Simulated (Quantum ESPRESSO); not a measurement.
# BaF2 (Frankdicksonite): a mode Grüneisen parameter, worked out

Aim: the Grüneisen parameter and the pressure coefficient of an optical mode of BaF2 (Frankdicksonite).

Method: DFT PBE, scalar-relativistic, plane waves, PseudoDojo norm-conserving pseudopotentials, in Quantum ESPRESSO 7.5.

### 1. The relaxed structure

It takes space group Fm-3m (No. 225, cubic). Conventional cell: a = 6.260 Å, b = 6.260 Å, c = 6.260 Å, α = 90.00°, β = 90.00°, γ = 90.00°. Nearest to Ba lie 8 F at 2.71 Å. F has 4 Ba at 2.71 Å nearest. Farther neighbours and most contacts between anions are not listed.

This is the cell after its relaxation at this level of theory, not the database cell from which that began.

### 2. Runs at several volumes

The relaxed cell is scaled uniformly; in this structure symmetry fixes all atoms, so nothing has to be relaxed anew. Each volume gets a ground state and a response at Γ. The mode followed is the highest one without the macroscopic field, of symmetry T2g; longitudinal polar modes lie higher. Cutoff 92 Ry, k mesh 8×8×8.

From the response at V/V₀ = 0.94:

Output:

```text
[banners, grids, parts of the stress and lines that vanish by symmetry left out]
Program PHONON v.7.5
     Reading xml data from directory:

[...]
Exchange-correlation= PBE
                           (   1   4   3   4   0   0   0)
[...]
kinetic-energy cut-off    =      92.0000  Ry
     charge density cut-off    =     368.0000  Ry
     convergence threshold     =      1.0E-18
[...]
Exchange-correlation= PBE
                           (   1   4   3   4   0   0   0)
[...]
q = (   0.0000000   0.0000000   0.0000000 )
     49 Sym.Ops. (with q -> -q+G )
     G cutoff =  625.9379  (  46271 G-vectors)     FFT grid: ( 54, 54, 54)
     number of k points=    29
[...]
Mode symmetry, O_h (m-3m)  point group:
[...]
Dielectric constant
[...]
End of electric fields calculation
          Dielectric constant in cartesian axis
          (       2.379176163      -0.000000000      -0.000000000 )
          (      -0.000000000       2.379176163       0.000000000 )
          (      -0.000000000       0.000000000       2.379176163 )
          Effective charges (d Force / dE) in cartesian axis without acoustic sum rule applied (asr)
           atom    1  Ba    Mean Z*:        2.60707
      Ex  (        2.60707        0.00000        0.00000 )
      Ey  (        0.00000        2.60707        0.00000 )
      Ez  (        0.00000       -0.00000        2.60707 )
           atom    2  F     Mean Z*:       -1.30370
      Ex  (       -1.30370        0.00000       -0.00000 )
      Ey  (        0.00000       -1.30370       -0.00000 )
      Ez  (        0.00000       -0.00000       -1.30370 )
           atom    3  F     Mean Z*:       -1.30370
      Ex  (       -1.30370        0.00000        0.00000 )
      Ey  (        0.00000       -1.30370       -0.00000 )
      Ez  (        0.00000       -0.00000       -1.30370 )
          Effective charges Sum: Mean:       -0.00033
[...]
Effective charges (d Force / dE) in cartesian axis with asr applied:
           atom    1  Ba    Mean Z*:        2.60719
[...]
atom    2  F     Mean Z*:       -1.30359
[...]
atom    3  F     Mean Z*:       -1.30359
[...]
Representation #   1 modes #   1   2   3
[...]
End of self-consistent calculation
     Convergence has been achieved
     Representation #   2 modes #   4   5   6
[...]
End of self-consistent calculation
     Convergence has been achieved
     Representation #   3 modes #   7   8   9
[...]
End of self-consistent calculation
     Convergence has been achieved
[...]
Dielectric constant in cartesian axis
          (       2.379176163      -0.000000000      -0.000000000 )
          (      -0.000000000       2.379176163       0.000000000 )
          (      -0.000000000       0.000000000       2.379176163 )
          Effective charges (d Force / dE) in cartesian axis without acoustic sum rule applied (asr)
           atom    1  Ba    Mean Z*:        2.60707
      Ex  (        2.60707        0.00000        0.00000 )
      Ey  (        0.00000        2.60707        0.00000 )
      Ez  (        0.00000       -0.00000        2.60707 )
           atom    2  F     Mean Z*:       -1.30370
      Ex  (       -1.30370        0.00000       -0.00000 )
      Ey  (        0.00000       -1.30370       -0.00000 )
      Ez  (        0.00000       -0.00000       -1.30370 )
           atom    3  F     Mean Z*:       -1.30370
      Ex  (       -1.30370        0.00000        0.00000 )
      Ey  (        0.00000       -1.30370       -0.00000 )
      Ez  (        0.00000       -0.00000       -1.30370 )
          Effective charges Sum: Mean:       -0.00033
[...]
Effective charges (d Force / dE) in cartesian axis with asr applied:
           atom    1  Ba    Mean Z*:        2.60719
[...]
atom    2  F     Mean Z*:       -1.30359
[...]
atom    3  F     Mean Z*:       -1.30359
[...]
q = (    0.000000000   0.000000000   0.000000000 )
[...]
freq (    1) =      -0.015864 [THz] =      -0.529180 [cm-1]
     freq (    2) =      -0.015864 [THz] =      -0.529180 [cm-1]
     freq (    3) =      -0.015864 [THz] =      -0.529180 [cm-1]
     freq (    4) =       5.891331 [THz] =     196.513645 [cm-1]
     freq (    5) =       5.891331 [THz] =     196.513645 [cm-1]
     freq (    6) =       5.891331 [THz] =     196.513645 [cm-1]
     freq (    7) =       7.719855 [THz] =     257.506629 [cm-1]
     freq (    8) =       7.719855 [THz] =     257.506629 [cm-1]
     freq (    9) =       7.719855 [THz] =     257.506629 [cm-1]
[...]
Mode symmetry, O_h (m-3m)  point group:
     freq (   1-   3) =         -0.5  [cm-1]   --> T_1u G_15  G_4- I
     freq (   4-   6) =        196.5  [cm-1]   --> T_1u G_15  G_4- I
     freq (   7-   9) =        257.5  [cm-1]   --> T_2g G_25' G_5+ R

   JOB DONE.
```

One volume, V/V₀ = 0.97, is held back as a test.

```
V/V₀  volume (Å³/atom)  pressure (GPa)   ω (cm⁻¹)
0.94            19.219            3.84     257.51
0.97            19.832            1.75  held back
   1            20.446           -0.01     232.71
1.03            21.059           -1.48     221.46
1.06            21.673           -2.73     210.90
```

### 3. The fit

The mode Grüneisen parameter is γ = −d ln ω / d ln V.

```csv
ln(V/V₀),ln ω
-0.0619,5.5511
0.0000,5.4498
0.0296,5.4002
0.0583,5.3514
```

A straight line through these points has the slope -1.660, so γ = 1.66; at V/V₀ = 0.97 it predicts ω = exp(5.4489 + 0.0506) = 244.56 cm⁻¹.

A parabola of pressure against ln V through V/V₀ = 0.97, 1 and 1.03 gives the bulk modulus B = −dP/d ln V = 54 GPa at V₀. With ω₀ from the fitted line the pressure coefficient follows as dω/dP = γ ω₀ / B = 1.66 × 232.5 / 54 = 7.17 cm⁻¹/GPa.

### 4. The run that was held back

Output:

```text
[banners, grids, parts of the stress and lines that vanish by symmetry left out]
[banner, memory and clock lines left out]
Program PHONON v.7.5

[...]
Exchange-correlation= PBE
                           (   1   4   3   4   0   0   0)
[...]
kinetic-energy cut-off    =      92.0000  Ry
     charge density cut-off    =     368.0000  Ry
     convergence threshold     =      1.0E-18
[...]
Exchange-correlation= PBE
                           (   1   4   3   4   0   0   0)
[...]
q = (   0.0000000   0.0000000   0.0000000 )
     49 Sym.Ops. (with q -> -q+G )
     G cutoff =  639.1859  (  47831 G-vectors)     FFT grid: ( 54, 54, 54)
     number of k points=    29
[...]
Mode symmetry, O_h (m-3m)  point group:
[...]
Dielectric constant
[...]
End of electric fields calculation
          Dielectric constant in cartesian axis
          (       2.349400597      -0.000000000       0.000000000 )
          (      -0.000000000       2.349400597       0.000000000 )
          (      -0.000000000       0.000000000       2.349400597 )
          Effective charges (d Force / dE) in cartesian axis without acoustic sum rule applied (asr)
           atom    1  Ba    Mean Z*:        2.58733
      Ex  (        2.58733        0.00000        0.00000 )
      Ey  (       -0.00000        2.58733        0.00000 )
      Ez  (        0.00000        0.00000        2.58733 )
           atom    2  F     Mean Z*:       -1.29383
      Ex  (       -1.29383       -0.00000        0.00000 )
      Ey  (       -0.00000       -1.29383       -0.00000 )
      Ez  (       -0.00000       -0.00000       -1.29383 )
[...]
(      -0.000000000       0.000000000       2.349400597 )
          Effective charges (d Force / dE) in cartesian axis without acoustic sum rule applied (asr)
           atom    1  Ba    Mean Z*:        2.58733
      Ex  (        2.58733        0.00000        0.00000 )
      Ey  (       -0.00000        2.58733        0.00000 )
      Ez  (        0.00000        0.00000        2.58733 )
           atom    2  F     Mean Z*:       -1.29383
      Ex  (       -1.29383       -0.00000        0.00000 )
      Ey  (       -0.00000       -1.29383       -0.00000 )
      Ez  (       -0.00000       -0.00000       -1.29383 )
           atom    3  F     Mean Z*:       -1.29383
      Ex  (       -1.29383        0.00000       -0.00000 )
      Ey  (        0.00000       -1.29383        0.00000 )
      Ez  (        0.00000        0.00000       -1.29383 )
          Effective charges Sum: Mean:       -0.00032
[...]
Effective charges (d Force / dE) in cartesian axis with asr applied:
           atom    1  Ba    Mean Z*:        2.58744
[...]
atom    2  F     Mean Z*:       -1.29372
[...]
atom    3  F     Mean Z*:       -1.29372
[...]
q = (    0.000000000   0.000000000   0.000000000 )
[...]
freq (    1) =      -0.053414 [THz] =      -1.781686 [cm-1]
     freq (    2) =      -0.053414 [THz] =      -1.781686 [cm-1]
     freq (    3) =      -0.053414 [THz] =      -1.781686 [cm-1]
     freq (    4) =       5.429531 [THz] =     181.109653 [cm-1]
     freq (    5) =       5.429531 [THz] =     181.109653 [cm-1]
     freq (    6) =       5.429531 [THz] =     181.109653 [cm-1]
     freq (    7) =       7.335443 [THz] =     244.684040 [cm-1]
     freq (    8) =       7.335443 [THz] =     244.684040 [cm-1]
     freq (    9) =       7.335443 [THz] =     244.684040 [cm-1]
[...]
Mode symmetry, O_h (m-3m)  point group:
     freq (   1-   3) =         -1.8  [cm-1]   --> T_1u G_15  G_4- I
     freq (   4-   6) =        181.1  [cm-1]   --> T_1u G_15  G_4- I
     freq (   7-   9) =        244.7  [cm-1]   --> T_2g G_25' G_5+ R
```

It gives 244.68 cm⁻¹ against the predicted 244.56 cm⁻¹, a miss of 0.1 cm⁻¹.

### 5. Results

```yaml
mode_grueneisen_parameter: 1.660
bulk_modulus: 53.8 GPa
pressure_coefficient: 7.17 cm⁻¹/GPa
```

What this shows: The highest optical mode of BaF2 (Frankdicksonite) without the LO-TO term stiffens by 7.17 cm⁻¹ a GPa near the relaxed volume, with γ = 1.66. The power law meets all 5 runs within 0.10 %; between neighbouring volumes γ runs from 1.63 to 1.70. Such a coefficient turns a measured shift of this mode into a hydrostatic stress; uniaxial or biaxial stress splits the mode and needs deformation potentials. These are harmonic values at zero temperature for the structure held cubic, which a run at Γ can't show to be stable; the bulk modulus rests on three points.

Wall times in the study that this comes from, which may hold more runs than are used here (PBE, BaF2, 3 atoms, k-mesh 8×8×8, cutoff 92 Ry), all on 4 MPI ranks of Arm Neoverse V2, shared host:

| program | run | runs | wall time |
| --- | --- | --- | --- |
| Quantum ESPRESSO's pw.x | SCF | 5 | 17 to 23 s each |
| Quantum ESPRESSO's ph.x | phonons by linear response | 5 | 7.4 to 7.6 min each |

Each time is that of one step. Some steps read the files of earlier runs, which need not all be listed here.

[Host names and launcher messages were left out of these logs when they were recorded.]

[Logs are printed without paths, hosts, clocks, repeated set-up lines and the standing remarks that a program may print on its own settings, such as how far it seeks lower states.]

[Hosts, paths, dates, database ids (printed as entryN), source tags and the programs' standing remarks are cut or masked in the printed files.]
